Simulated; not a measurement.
# The substitutional impurity Se_N in AlN (P6_3mc) at charge +1, part 2 of 2

Aim: the structure, spin and electronic states of Se_N in AlN (P6_3mc) with charge +1. The model is a cell of 72 host atoms with 1 N taken out and 1 Se put in.

Plane-wave PAW DFT, r2SCAN; relaxation and single points of a defect supercell at fixed charge in a uniform background.

So far: Set-up; Geometry, r2SCAN.

## 2. Geometry, r2SCAN (continued)

Level of this step: plane-wave PAW DFT, r2SCAN; relaxation of all atoms of a defect supercell at fixed charge in a uniform background; PAW set soft_1.

Relaxation path:

| step | energy less that of the first step (eV) | largest force component (eV/Å) |
| --- | --- | --- |
| 1 | 0.0000 | 15.9124 |
| 2 | -7.8260 | 5.8000 |
| 3 | -10.9432 | 1.3683 |
| 4 | -11.1400 | 0.3378 |
| 5 | -11.1451 | 0.2530 |
| 6 | -11.1502 | 0.0581 |
| 7 | -11.1510 | 0.0079 |

The atoms that moved most (Å, from the sites as typed, ahead of the random displacement, the mean shift of all atoms taken out):

| atom | dx | dy | dz | length |
| --- | --- | --- | --- | --- |
| Al33 | 0.001 | -0.001 | -0.524 | 0.524 |
| Al26 | -0.001 | -0.303 | 0.142 | 0.334 |
| Al58 | 0.261 | 0.153 | 0.142 | 0.334 |
| Al34 | -0.261 | 0.151 | 0.142 | 0.333 |
| N60 | 0.048 | 0.025 | -0.091 | 0.106 |
| N28 | 0.002 | -0.055 | -0.091 | 0.106 |
| N36 | -0.043 | 0.025 | -0.090 | 0.103 |
| Se35 | -0.001 | 0.000 | -0.096 | 0.096 |

The largest force component ends at 0.0079 eV/Å, within the tolerance of 0.02 eV/Å. The energy fell by 11.15 eV, counted from the randomly displaced start.

Neighbours of Se35 at the end:

| atom | distance (Å) |
| --- | --- |
| Al34 | 2.252 |
| Al26 | 2.254 |
| Al58 | 2.254 |
| Al33 | 2.328 |
| N36 | 3.092 |
| N28 | 3.096 |
| N60 | 3.097 |
| N27 | 3.144 |
| N59 | 3.144 |
| N3 | 3.146 |
| N67 | 3.146 |
| N11 | 3.147 |
| N43 | 3.147 |
| Al37 | 3.193 |

## 3. Single point

The relaxed structure is kept and the sampling changed to a 2×2×2 shifted mesh. This run also reports how far each state near the gap is spread.

The sampling is now a 2×2×2 shifted mesh.

Input file qp1.point/input.yaml:

```yaml
crystal:
  checkpoint: "../qp1.relax.run"
  host: checkpoint
total_charge: 1
basis:
  ecutwfc: 500
  xc_grid: 2
hamiltonian:
  xc: r2scan
  pseudopotentials: { kind: paw, paw: { folder: soft_1 } }
kpoints:
  mp_grid: { grid: [2, 2, 2], shift: [0.5, 0.5, 0.5] }
scf:
  occupations: { method: fermi_dirac, width: 0.01 }
  max_iter: 60
output:
  forces: true
  eigenvalues: true
  charged_corrections:
    epsilon: [4.49, 4.49, 4.72]
    static_epsilon: [8.15, 8.15, 9.65]
    defect_position: [0.555556, 0.444444, 0.440398]
  eigenstates: { localisation: true }
  populations: true
  band_densities: [{ bands: [v1, v1] }, { bands: [c1, c1] }]
  write_density: true
  write_potential: true
  volumetric_format: npy
checkpoint:
  read: "../qp1.relax.run"
  write: "../qp1.point.run"
  compress: false
  write_wavefunctions: false
  write_every: 100000
```

Started as:

```
$ dft run input.yaml --threads 4 --pin off --max-ram 7536MiB --backend cpu --events-out ev --progress --plain --runs-dir out
```

Numbers of over 12 decimals in the logs are rounded to 6 here.

The program printed:

```text
[...]
crystal.checkpoint: the structure is that of <dir>, a `relax` run, at its step 7: its result, under r2scan at a charge of 1 e; 72 atoms read, 0 with a starting moment; crystal.structure_sha256 for this input is
[...]
Crystal: 72 atoms, lattice volume = 748.907 Å³
Basis set: ecut = 500 eV, 18913 PW (Γ), exchange–correlation on 144×144×150 points (8 copies of the dense FFT grid, shifted against one another)
Bands: 221, of which v1, the nominal top of the filled ones, is band 149 counted from 1 (148 counted from 0)
Symmetry: 1 space group operations
[...]
k-points: 4 of 8 (time reversal used)
[...]
SCF iter   6: F=-38524.233996 eV  HF=-38524.233996 eV  |F-HF|=1.20e-8  |Δ(HF+E_count)|=   3.71e-7  Δρ=2.83e-6  dr2=4.09e-8  dr2_τ=4.06e-9  ethr=3.36e-11  ⟨swp⟩=9.8  Hψ=5905  notcnv=0
SCF 1 converged in 6 iterations: F = -38524.233996 eV  dr2 = 4.09e-8
[...]
SCF converged after 6 iterations
Free energy (F): -38524.233996 eV
[...]
Internal energy: -38524.233996 eV  (E = F + TS)
E sigma→0 (E₀):  -38524.233996 eV
Fermi energy:    9.818802 eV
[...]
--- Forces (eV/Å), atoms counted from 1 ---
  atom   1  Al     0.02325563    -0.02017943    -0.02141588
  atom   2  Al    -0.02933261     0.01176804    -0.02067035
  [... 23 atoms left out ...]
  atom  26  Al    -0.02727228     0.01096772    -0.02297958
  atom  27  N      0.03400652    -0.02059239     0.02317786
  [... 5 atoms left out ...]
  atom  33  Al     0.03390917    -0.01729972    -0.01195964
  atom  34  Al    -0.03151143     0.01960194    -0.03532921
  atom  35  Se     0.01564677    -0.00864621    -0.00667134
  [... 1 atom left out ...]
  atom  37  Al     0.03081257    -0.01819658    -0.01303807
  [... 5 atoms left out ...]
  atom  43  N      0.02801722    -0.04055246     0.03142851
  [... 14 atoms left out ...]
  atom  58  Al    -0.02343941     0.01691155    -0.02277756
  atom  59  N      0.03554291    -0.01987840     0.02558170
  [... 7 atoms left out ...]
  atom  67  N      0.06890545    -0.03257335     0.04813296
  [... 5 atoms left out ...]
  max |Σ_I F_I| component: 2.01e-2 eV/Å
[...]
F Makov-Payne    = n/a  (the rows are of the electrons' constant alone; dft place-levels tells what screens the charge)
[...]
--- Band table (eV) ---
[...]
[... further k-points left out ...]
--- Löwdin populations: 72 sites ---
  site symbol       q [e]
     0     Al      1.8452
     1     Al      1.8406
  [... 23 atoms left out ...]
    25     Al      1.9573
    26      N      6.0669
  [... 5 atoms left out ...]
    32     Al      1.9455
    33     Al      1.9579
    34     Se     16.1769
  [... 1 atom left out ...]
    36     Al      1.8500
  [... 5 atoms left out ...]
    42      N      6.0669
  [... 14 atoms left out ...]
    57     Al      1.9573
    58      N      6.0669
  [... 7 atoms left out ...]
    66      N      6.0668
  [... 5 atoms left out ...]
  spilling = 0.008152 (of n_electrons = 298.000000)
--- Band densities, each state counted as filled ---
  window                                       electrons  max residual (eV)  cut levels
  bands: [v1, v1]                               2.000000             3.4e-9           0
  bands: [c1, c1]                               2.000000             7.4e-5           0
```

Wall time 85 s (4 threads of Arm Neoverse V1, shared host); peak memory 4 GiB.

Under r2SCAN at a 2×2×2 shifted mesh the largest force component on this structure is 0.07 eV/Å.

States next to the filling edge at the first k-point, on the run's own zero (eigenstates.tsv). The participation number counts the atoms that a state is spread over, of 72; bands count from 0.

| spin | band | energy (eV) | occupation | participation | largest share on | share |
| --- | --- | --- | --- | --- | --- | --- |
| both | 143 | 6.653 | 2.00 | 38.5 | N23 | 0.05 |
| both | 144 | 6.699 | 2.00 | 35.2 | N55 | 0.06 |
| both | 145 | 6.822 | 2.00 | 37.7 | N51 | 0.05 |
| both | 146 | 6.891 | 2.00 | 34.1 | N28 | 0.07 |
| both | 147 | 6.951 | 2.00 | 22.0 | Se35 | 0.14 |
| both | 148 | 7.076 | 2.00 | 19.9 | Se35 | 0.14 |
| both | 149 | 12.738 | 0.00 | 35.1 | Al26 | 0.06 |
| both | 150 | 12.963 | 0.00 | 47.3 | Al34 | 0.07 |
| both | 151 | 13.108 | 0.00 | 45.2 | Al26 | 0.06 |
| both | 152 | 13.201 | 0.00 | 59.8 | Al34 | 0.04 |
| both | 153 | 13.276 | 0.00 | 65.0 | Al26 | 0.03 |

Under r2SCAN at the first k-point of a 2×2×2 shifted mesh, the highest filled state is spread over 20 of 72 atoms, and the lowest empty one, 5.66 eV above it, is spread over 35 of 72 atoms.

Löwdin populations of the atoms near the centre, and their excess over far atoms of the same element, which can also hold differences between inequivalent host sites (the log counts sites from 0):

| atom | distance from the centre (Å) | electrons | excess |
| --- | --- | --- | --- |
| Se35 | 0.10 | 16.177 | - |
| Al58 | 2.21 | 1.957 | 0.100 |
| Al34 | 2.22 | 1.958 | 0.101 |
| Al26 | 2.22 | 1.957 | 0.100 |
| Al33 | 2.43 | 1.946 | 0.089 |
| Al37 | 3.09 | 1.850 | -0.007 |
| N59 | 3.14 | 6.067 | 0.002 |
| N67 | 3.14 | 6.067 | 0.002 |

Smooth density of the highest filled band in the ac plane at fractional y = 0.444, through the centre, with atoms of Al and N and Se within 0.45 Å of it.

Values in units of 1e-2 Å⁻³, 13 rows by 16 columns, each cell a mean:
```
0.1 0.0 0.4 2.3 1.1 0.1 0.0 0.1 0.9 1.0 0.1 0.0 0.2 1.2 2.8 0.7
0.1 0.0 0.5 1.8 0.6 0.0 0.0 0.1 0.6 0.7 0.1 0.0 0.0 0.6 1.9 0.6
0.0 0.0 0.1 0.2 0.1 0.1 0.0 0.0 0.1 0.1 0.0 0.0 0.0 0.1 0.2 0.1
0.2 0.1 0.0 0.0 0.0 0.1 0.1 0.1 0.0 0.1 0.3 0.3 0.1 0.0 0.0 0.1
0.1 0.1 0.0 0.0 0.0 0.1 0.2 0.1 0.0 0.1 0.2 0.4 0.2 0.0 0.0 0.1
0.0 0.0 0.1 0.1 0.0 0.0 0.1 0.5 1.3 1.4 0.6 0.1 0.1 0.1 0.1 0.0
0.2 0.1 0.7 1.1 0.6 0.1 0.4 1.9 3.8 4.0 2.5 0.6 0.1 0.9 1.1 0.9
0.2 0.1 0.8 1.5 1.4 0.2 0.3 1.9 1.7 1.2 2.4 0.5 0.1 1.5 1.9 1.3
0.0 0.0 0.1 0.2 0.2 0.0 0.1 1.3 4.7 4.9 1.5 0.1 0.0 0.2 0.2 0.1
0.1 0.1 0.0 0.0 0.0 0.2 0.3 0.2 0.6 0.7 0.3 0.4 0.3 0.1 0.0 0.1
0.3 0.2 0.0 0.0 0.0 0.2 0.3 0.2 0.1 0.1 0.6 0.7 0.2 0.0 0.0 0.1
0.1 0.0 0.0 0.0 0.0 0.1 0.1 0.0 0.0 0.1 0.1 0.1 0.1 0.0 0.0 0.0
0.1 0.0 0.2 0.7 0.4 0.1 0.0 0.1 0.4 0.4 0.1 0.0 0.1 0.3 0.8 0.3
```
Columns run along a (9.3 Å), rows up along c (10.0 Å). Atoms in or near the plane, at fractional coordinates: Al at (0.22, 0.25), N at (0.22, 0.44), Al at (0.22, 0.75), N at (0.22, 0.94), Al at (0.55, 0.20), Se at (0.55, 0.43), Al at (0.55, 0.75), N at (0.55, 0.95), Al at (0.89, 0.25), N at (0.89, 0.44), Al at (0.89, 0.75), N at (0.89, 0.94).

Smooth density of the lowest empty band in the ac plane at fractional y = 0.444, through the centre, with atoms of Al and N and Se within 0.45 Å of it.

Ten steps, logarithmic in the rise over the least value, from '0' (0.00 × 1e-2 Å⁻³) to '9' (4.85 × 1e-2 Å⁻³), each cell a mean:
```
22224653123136675122125553
22225764122148996122125663
23213542133225763233214541
33331111234443234554321112
44443111234565446654321123
43443111123565446653211124
32233111011344345421101123
11122332111133444211112322
12212333111123333332123331
22222333211112223333223322
23321111111111112333321111
23334554211112211233345653
22246897421112221112368985
21135776421111012101257764
11012432111122211100124431
11122221211122221111222222
21222222221123322122332222
11121112211112222222221112
10011111111011111111221111
10112211110112222101111221
22222221101245554310112222
33322222222456665432111222
33321111234444444443211112
23321222233322222233222221
```
Columns run along a (9.3 Å), rows up along c (10.0 Å). Atoms in or near the plane, at fractional coordinates: Al at (0.22, 0.25), N at (0.22, 0.44), Al at (0.22, 0.75), N at (0.22, 0.94), Al at (0.55, 0.20), Se at (0.55, 0.43), Al at (0.55, 0.75), N at (0.55, 0.95), Al at (0.89, 0.25), N at (0.89, 0.44), Al at (0.89, 0.75), N at (0.89, 0.94).

Electrostatic potential energy in the ac plane at fractional y = 0.444, through the centre, with atoms of Al and N and Se within 0.45 Å of it. With pseudopotentials it is smooth inside the atoms' cores, unlike the true potential.

Ten even steps from '_' (-31 eV) to '@' (12 eV), each cell a mean:
```
%%####%%==____==%%####%%##::____**%%####%%**..__..##
@@%%%%%%--____--%%%%%%%%##::____++@@%%%%%%**____..##
@@@@@@@@##----##@@@@@@@@@@**==++%%@@@@@@@@%%==--++@@
@@@@@@@@##****%%@@@@@@@@%%##**##%%@@@@@@@@%%##**##%%
%%@@@@##++####**##@@@@%%****##****%%@@@@%%****##****
%%@@%%****@@@@****@@@@%%**##@@@@++##@@@@%%++%%@@%%++
%%@@@@##**%%%%**##@@@@%%****%%%%++##@@@@%%++##%%##**
@@@@@@%%**++++**%%@@@@@@%%**++++##%%@@@@@@##**++**##
@@@@@@@@%%%%%%%%@@@@@@@@@@%%%%%%@@@@@@@@@@@@%%%%%%@@
@@@@@@@@@@@@@@@@@@@@@@@@@@@@@@@@@@@@@@@@@@@@@@@@@@@@
%%##%%%%@@@@@@@@%%%%%%@@@@@@%%%%@@@@%%%%%%@@@@@@@@@@
##**##%%%%**##%%%%##%%%%%%**++++##%%%%##%%%%##**##%%
%%####%%==____==%%%%%%%%++**%%##++##%%%%%%##..__..##
@@%%%%%%--____==@@@@@@%%++%%@@@@++##@@@@@@**______##
@@@@@@@@##----##@@@@@@%%**++####++%%@@@@@@%%++--++@@
@@@@@@@@%%####%%@@@@@@@@%%**++**##@@@@@@@@%%##**##%%
@@@@@@##********##@@@@@@%%######%%@@@@@@%%****##****
%%@@@@****@@@@****@@@@@@##++**++**%%@@@@##++@@@@%%++
%%@@@@##**%%%%**##@@@@%%**##@@%%++##@@@@%%++%%@@##**
@@@@@@%%**++++**%%@@@@%%**##@@%%++##@@@@@@##**++**##
@@@@@@@@%%%%%%%%@@@@@@@@##++**++**%%@@@@@@@@%%%%%%@@
@@@@@@@@@@@@@@@@@@@@@@@@%%######%%@@@@@@@@@@@@@@@@@@
%%##%%%%@@@@@@@@@@%%%%%%@@@@@@@@@@%%%%%%%%@@@@@@@@@@
##**##%%%%####%%%%##**##%%##++**%%%%####%%%%##**%%%%
```
Columns run along a (9.3 Å; values clipped at the 3rd and 97th percentile), rows up along c (10.0 Å). Atoms in or near the plane, at fractional coordinates: Al at (0.22, 0.25), N at (0.22, 0.44), Al at (0.22, 0.75), N at (0.22, 0.94), Al at (0.55, 0.20), Se at (0.55, 0.43), Al at (0.55, 0.75), N at (0.55, 0.95), Al at (0.89, 0.25), N at (0.89, 0.44), Al at (0.89, 0.75), N at (0.89, 0.94).

From the caveats of place-levels on the r2SCAN run of this state at a 2×2×2 shifted mesh, each cut to its opening words:

- charge +1: it parts from the run at its places by a charge that spreads by about 2.4 Å along one vector (1.4 Å or more is wide), by its potential at epsilon [4.49, 4.49, [...]
- charge +1: its displacements don't fall off away from the defect: farther atoms stand 0.023 Å off the host's places

## 4. Outcome

* charge: +1
* total moment: none, the run has no spin polarisation
* energy gained in the first finished relaxation of this state as set up: 11.15 eV, from the randomly displaced start
* largest displacement from the ideal sites: 0.52 Å
* neighbours of Se35: Al 2.25, Al 2.25, Al 2.25, Al 2.33, N 3.09, N 3.10, N 3.10, N 3.14, N 3.14, N 3.15, N 3.15, N 3.15, N 3.15 Å
* move of Se35 off its site: 0.10 Å
* highest filled state at the first k-point: spread over 20 of 72 atoms
* lowest empty state at the first k-point: 5.66 eV above it, spread over 35 of 72 atoms

**Reading.** At charge +1 the cell relaxes by 11.15 eV from its start (a figure that depends in part on that start) in its first finished relaxation; after the last one (r2SCAN) atoms stand up to 0.52 Å from the ideal sites; at the first k-point the highest filled state is spread over 20 of 72 atoms and the lowest empty one lies 5.66 eV above it. place-levels (r2SCAN) holds charge +1 at 0 μB, and puts (+1/0) at 4.40 eV above the valence top, with a gap of 4.88 eV. The energy fell by 11.151 eV from the randomly displaced start; against the sites as typed, Al33 ends farthest off, by 0.52 Å, once the mean shift is taken out. Against a neutral run at the same places, place-levels reads the difference in charge as wide (2.39 Å where it is widest against the cell, wide from 1.40 Å); the carrier so read can be that of either run. What this leaves open: r2SCAN makes the gap too small and tends to spread out bound carriers.

[Logs are printed without paths, hosts, clocks, repeated set-up lines and the standing remarks that a program may print on its own settings, such as how far it seeks lower states.]

[Hosts, paths, dates, database ids (printed as entryN), source tags and the programs' standing remarks are cut or masked in the printed files.]

[A defect's name tells the site on which it was built; relaxed atoms can leave that site.]

[For some hosts the program warned that the k-mesh of the response run may be too coarse for force constants and the static dielectric constant; such warnings are not shown here.]
